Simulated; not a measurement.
# Collinear magnetic orders of YMn2Si2

Wanted: the moments of YMn2Si2 and the energy of each order that was tried.

Method: r²SCAN; plane-wave spin-polarised DFT, collinear, default PAW files, self-consistent single point.

This is a report of a sequence of runs, with most program output left out.

The database entry behind the starting cell has ideal inner coordinates that were not refined, so it need not match the best structure at ambient conditions.

In doubt: warnings of the run leave room for a lower electronic state (steps 3, 4, 5), so energies may not be the lowest and differences between runs may mislead; couplings from runs with rigid moments are approximate, which bears on exchange couplings and what follows from them.

## Step 1: Set-up

The structure is tetragonal, space group I4/mmm (No. 139). Conventional cell: a = 3.924 Å, b = 3.924 Å, c = 10.457 Å, α = 90.00°, β = 90.00°, γ = 90.00°. Nearest to Y lie 8 Si at 3.07 Å and 8 Mn at 3.27 Å. Nearest to Mn lie 4 Si at 2.36 Å and 4 Mn at 2.77 Å and 4 Y at 3.27 Å. Nearest to Si lie 4 Mn at 2.36 Å and 1 Si at 2.61 Å and 4 Y at 3.07 Å. Farther neighbours are not listed.

## Step 2: Start 1: ferro ++

A self-consistent run from these starting moments shows which magnetic state they lead to.

All moments start parallel, the simplest order.

The input, input.yaml:

```yaml
crystal:
  lattice:
    - [-1.962, 1.962, 5.2285]
    - [1.962, -1.962, 5.2285]
    - [1.962, 1.962, -5.2285]
  atoms:
    - { symbol: "Y", position: [0.0, 0.0, 0.0] }
    - { symbol: Mn, position: [0.75, 0.25, 0.5], spin: 3.5 }
    - { symbol: Mn, position: [0.25, 0.75, 0.5], spin: 3.5 }
    - { symbol: Si, position: [0.375, 0.375, 0.0] }
    - { symbol: Si, position: [0.625, 0.625, 0.0] }
magnetization:
  spin_polarized: true
kpoints:
  mp_grid: { grid: [14, 14, 14] }
hamiltonian:
  xc: r2scan
scf:
  occupations: { method: fermi_dirac, width: 0.05 }
checkpoint:
  write: ground.run
  compress: false
  write_wavefunctions: false
  write_every: 100000
```

Command:

```sh
dft run input.yaml --threads 4 --pin off --max-ram 8192MiB --backend cpu --events-out ev --progress --plain --runs-dir out
```

Run time: 92 s. Hardware: 4 threads of Arm Neoverse V1, shared host; peak memory 1.3 GiB.

Site moment by atom:

```tsv
atom	site moment (μB)
Y1	-0.10
Mn2	2.25
Mn3	2.25
Si4	-0.10
Si5	-0.10
```

The run ends ferromagnetic, with moments up to 2.25 μB.

## Step 3: Order 2, typed as antiferro +−

Now an order with opposed moments, at the same cutoff and smearing.

input.yaml, the sections that differ from step 2:

```yaml
crystal:
  lattice:
    - [-1.962, 1.962, 5.2285]
    - [1.962, -1.962, 5.2285]
    - [1.962, 1.962, -5.2285]
  atoms:
    - { symbol: "Y", position: [0.0, 0.0, 0.0] }
    - { symbol: Mn, position: [0.75, 0.25, 0.5], spin: 3.5 }
    - { symbol: Mn, position: [0.25, 0.75, 0.5], spin: -3.5 }
    - { symbol: Si, position: [0.375, 0.375, 0.0] }
    - { symbol: Si, position: [0.625, 0.625, 0.0] }
output:
  write_density: true
  write_potential: true
  elf: true
  volumetric_format: npy
# magnetization, kpoints, hamiltonian, scf, checkpoint: as in step 2
```

The job ended after 2.8 min (4 threads; peak memory 1.7 GiB).

Site moment by atom:

```tsv
atom	site moment (μB)
Y1	0.00
Mn2	2.89
Mn3	-2.89
Si4	0.00
Si5	0.00
```

The run ends antiferromagnetic, with moments up to 2.89 μB, 25.5 meV an atom above the first run in free energy.

Spin density in the ac plane of the conventional cell at fractional y = 0.000, with atoms of Y and Mn and Si within 0.2 Å of it.

Ten even steps from '0' (-4.8 e/Å³) to '9' (4.8 e/Å³), each cell a mean:
```
55544444444555
55554444444555
55555555555555
55555555555555
55555556555555
55555689755555
55555678755555
55555555555555
54444555554445
54444444444444
54444444444444
55444444444445
55555555555555
55555555555555
55555554555555
55554444445555
54444443444444
54444310244444
54444321344444
54444444444444
54444444444445
54445555555445
54455555555544
54555555555544
```
Columns run along a (3.9 Å), rows up along c (10.5 Å), edges of the conventional cell, whose origin can differ from the input's. Atoms in or near the plane, at fractional coordinates: Y at (0.00, 0.00), Mn at (0.50, 0.75), Mn at (0.50, 0.25), Si at (0.00, 0.38), Si at (0.00, 0.62).

Valence density in the ac plane of the conventional cell at fractional y = 0.000, with atoms of Y and Mn and Si within 0.2 Å of it. It is the smooth field of the valence electrons, not physical close to the nuclei.

Values in e/Å³, 24 rows by 14 columns, each cell a mean:
```
 3  3  2  1  0  0  0  0  0  0  0  1  3  3
 2  1  1  0  0  0  0  0  0  0  0  0  1  2
 0  0  0  0  0  0  0  0  0  0  0  0  0  0
 0  0  0  0  0  0  0  0  0  0  0  0  0  0
 0  0  0  0  0  2  4  5  3  1  0  0  0  0
 0  0  0  0  1  6 17 22 13  3  1  0  0  0
 0  0  0  0  1  5 13 16  9  3  1  0  0  0
 0  0  0  0  0  1  2  2  1  1  0  0  0  0
 0  0  0  0  0  0  0  0  0  0  0  0  0  0
 0  0  0  0  0  0  0  0  0  0  0  0  0  0
 0  0  0  0  0  0  0  0  0  0  0  0  0  0
 0  0  0  0  0  0  0  0  0  0  0  0  0  0
 0  0  0  0  0  0  0  0  0  0  0  0  0  0
 0  0  0  0  0  0  0  0  0  0  0  0  0  0
 0  0  0  0  0  0  0  0  0  0  0  0  0  0
 0  0  0  0  0  0  0  0  0  0  0  0  0  0
 0  0  0  0  1  2  4  5  3  1  0  0  0  0
 0  0  0  0  1  6 17 22 13  3  1  0  0  0
 0  0  0  0  1  5 13 16  9  3  0  0  0  0
 0  0  0  0  0  1  2  2  1  1  0  0  0  0
 0  0  0  0  0  0  0  0  0  0  0  0  0  0
 1  0  0  0  0  0  0  0  0  0  0  0  0  1
 3  2  1  0  0  0  0  0  0  0  0  1  2  2
 3  3  2  1  0  0  0  0  0  0  0  1  3  4
```
Columns run along a (3.9 Å), rows up along c (10.5 Å), edges of the conventional cell, whose origin can differ from the input's. Atoms in or near the plane, at fractional coordinates: Y at (0.00, 0.00), Mn at (0.50, 0.75), Mn at (0.50, 0.25), Si at (0.00, 0.38), Si at (0.00, 0.62).

ELF in the ac plane of the conventional cell at fractional y = 0.000, with atoms of Y and Mn and Si within 0.2 Å of it. It is the smooth field of the valence electrons, not physical close to the nuclei.

Ten even steps from '_' (0.07) to '@' (0.85), each cell a mean:
```
##@@@@**____....____::%%@@%%
%%%%++::__..::--::____--##%%
::..____..::----::::..__....
____......................__
::::::....--++++==::....::::
====--..::**@@@@%%==..::--==
****++::::++%%%%##==::==****
--++##**--::----::::==##**==
----**%%##==::..--++%%##==--
----++%%%%**==--++##%%##==::
****####**==--::--++**####**
%%%%##**==::....::--++**%%%%
%%%%##**++--::..::==++####%%
==++######++----==**####**==
--::++%%%%**----==##%%##==::
----**%%++--::..::==##%%++::
++**##++::--++++==::--**##++
**++==..::**@@@@%%==..--++**
==--::..::++%%@@##==....----
..::::......----::......::::
______....::......::....____
==--::__..::------..__..::==
@@@@%%--____::::..__..++%%@@
++%%@@##..____..____--%%@@##
```
Columns run along a (3.9 Å), rows up along c (10.5 Å), edges of the conventional cell, whose origin can differ from the input's. Atoms in or near the plane, at fractional coordinates: Y at (0.00, 0.00), Mn at (0.50, 0.75), Mn at (0.50, 0.25), Si at (0.00, 0.38), Si at (0.00, 0.62).

## Step 4: Order 3, typed as antiferro q=(1/2,1/2,1/2) +−−+

Wavevectors q are in fractions of the reciprocal vectors of the first cell as typed.

This order needs a doubled cell of 10 atoms.

input.yaml, the sections that differ from step 3:

```yaml
crystal:
  lattice:
    - [-3.924, 3.924, 10.457]
    - [0.0, 0.0, 10.457]
    - [0.0, 3.924, 0.0]
  atoms:
    - { symbol: "Y", position: [0.0, 0.0, 0.0] }
    - { symbol: "Y", position: [0.5, 0.0, 0.0] }
    - { symbol: Mn, position: [0.0, 0.25, 0.5], spin: 3.5 }
    - { symbol: Mn, position: [0.5, 0.25, 0.5], spin: -3.5 }
    - { symbol: Mn, position: [0.5, 0.75, 0.5], spin: -3.5 }
    - { symbol: Mn, position: [0.0, 0.75, 0.5], spin: 3.5 }
    - { symbol: Si, position: [0.0, 0.375, 0.0] }
    - { symbol: Si, position: [0.5, 0.375, 0.0] }
    - { symbol: Si, position: [0.0, 0.625, 0.0] }
    - { symbol: Si, position: [0.5, 0.625, 0.0] }
kpoints:
  mp_grid: { grid: [7, 14, 14] }
# magnetization, hamiltonian, scf, checkpoint: as in step 3
# output: removed
```

Elapsed: 2.2 min, on 4 threads; peak memory 2.6 GiB; 8.6 min of CPU time.

Site moment by atom:

```tsv
atom	site moment (μB)
Y1	0.00
Y2	0.00
Mn3	2.86
Mn4	-2.86
Mn5	-2.86
Mn6	2.86
Si7	0.00
Si8	0.00
Si9	0.00
Si10	0.00
```

The run ends antiferromagnetic, with moments up to 2.86 μB, 33.9 meV an atom above the first run in free energy.

## Step 5: Start 4: antiferro q=(0,1/2,0) +−+−

The density is converged from the given moments; the state reached depends on that start.

This order needs a doubled cell of 10 atoms.

This run holds the same structure in another cell (a 11.838 → 5.919 Å, b 10.457 → 11.838 Å, c 3.924 → 5.919 Å, α 90.0 → 141.3°, β 70.6 → 141.3°, γ 28.0 → 55.9°).

input.yaml, the sections that differ from step 4:

```yaml
crystal:
  lattice:
    - [-1.962, 1.962, 5.2285]
    - [3.924, -3.924, 10.457]
    - [1.962, 1.962, -5.2285]
  atoms:
    - { symbol: "Y", position: [0.0, 0.0, 0.0] }
    - { symbol: "Y", position: [0.0, 0.5, 0.0] }
    - { symbol: Mn, position: [0.75, 0.125, 0.5], spin: 3.5 }
    - { symbol: Mn, position: [0.75, 0.625, 0.5], spin: -3.5 }
    - { symbol: Mn, position: [0.25, 0.375, 0.5], spin: 3.5 }
    - { symbol: Mn, position: [0.25, 0.875, 0.5], spin: -3.5 }
    - { symbol: Si, position: [0.375, 0.1875, 0.0] }
    - { symbol: Si, position: [0.375, 0.6875, 0.0] }
    - { symbol: Si, position: [0.625, 0.3125, 0.0] }
    - { symbol: Si, position: [0.625, 0.8125, 0.0] }
kpoints:
  mp_grid: { grid: [14, 7, 14] }
# magnetization, hamiltonian, scf, checkpoint: as in step 4
```

Run time: 6.1 min. Hardware: 4 threads; peak memory 5.6 GiB.

The run ends antiferromagnetic, with moments up to 2.70 μB, 18.0 meV an atom above the first run in free energy.

## Step 6: The states side by side

Lowest of the starts tried; no proof of the ground state. Ranking, by row:

```tsv
typed order	final state	order kept	energy over the lowest (meV an atom)	energy (meV a magnetic atom)	largest moment (μB)	net moment (μB a cell)	atoms
ferro ++	ferromagnetic	yes	0	0	2.254	4.233	5
antiferro q=(0,1/2,0) +-+-	antiferromagnetic	yes	18.02	45.04	2.699	0	10
antiferro +-	antiferromagnetic	yes	25.48	63.71	2.885	0	5
antiferro q=(1/2,1/2,1/2) +--+	antiferromagnetic	yes	33.94	84.86	2.861	0	10
```

## Step 7: Do the couplings give these energies?

Couplings from a run on the lowest state (rigid moments), the nearest shells, then any above a tenth of the largest J:

```tsv
pair	distance (Å)	mean J (meV)	range within the shell (meV)
Mn–Mn	2.77	5.87	0
Mn–Mn	3.92	13.3	0
Mn–Mn	5.23	0.283	0
Mn–Mn	5.55	-0.117	0
Mn–Mn	5.92	2.68	0
Mn–Mn	6.20	0.830	0
Mn–Mn	6.54	-3.31	5.6
Mn–Mn	7.62	-0.577	0
```

With E = −Σ J e·e over ordered pairs, summed pair by pair out to 11.77 Å, the orders cost (meV a magnetic atom):

```tsv
typed order	self-consistent	from the couplings
ferro ++	0.0	0.0
antiferro q=(0,1/2,0) +-+-	45.0	93.9
antiferro +-	63.7	-1.2
antiferro q=(1/2,1/2,1/2) +--+	84.9	102.7
```

## Step 8: Summary of results

```yaml
lowest_state_found: ferromagnetic (typed ferro ++)
largest_site_moment_in_that_state: 2.25 μB
net_moment_a_cell_in_that_state: 4.23 μB
next_state: antiferromagnetic, 45.0 meV a magnetic atom higher
```

What this shows: Of the runs that finished, the ferromagnetic state from the start «ferro ++» lies lowest, with moments up to 2.25 μB, 45 meV a magnetic atom below the next, an antiferromagnetic state. A coupling run on the lowest state with moments reads a negative rotation (-53 meV a cell at q = (-0.50, -0.50, -0.50) of its cell, a point of a coarse mesh), so another order, collinear or not, may lie lower; for orders in the ranking the self-consistent energies outweigh this reading. The couplings rank the orders otherwise than the self-consistent runs; why was not tested.

What this leaves open: Only free energies at a smearing of 0.05 eV are compared; with states at the Fermi level the differences shift at zero width. Only 4 distinct collinear end states were compared; further patterns, canted and longer-period orders are not in the ranking. The cell is a database entry; whether it is the phase that this substance takes at low temperature was not checked, so the results belong to this structure alone.

[Logs and program files are shortened in this print: banners, set-up blocks, solver, clock and traceback lines can be left out without a mark of their own.]

[Logs are printed without paths, hosts, clocks, repeated set-up lines and the standing remarks that a program may print on its own settings, such as how far it seeks lower states.]

[Hosts, paths, dates, database ids (printed as entryN), source tags and the programs' standing remarks are cut or masked in the printed files.]

[Where a cell is said to come from a database of computed structures, the database is the Materials Project.]
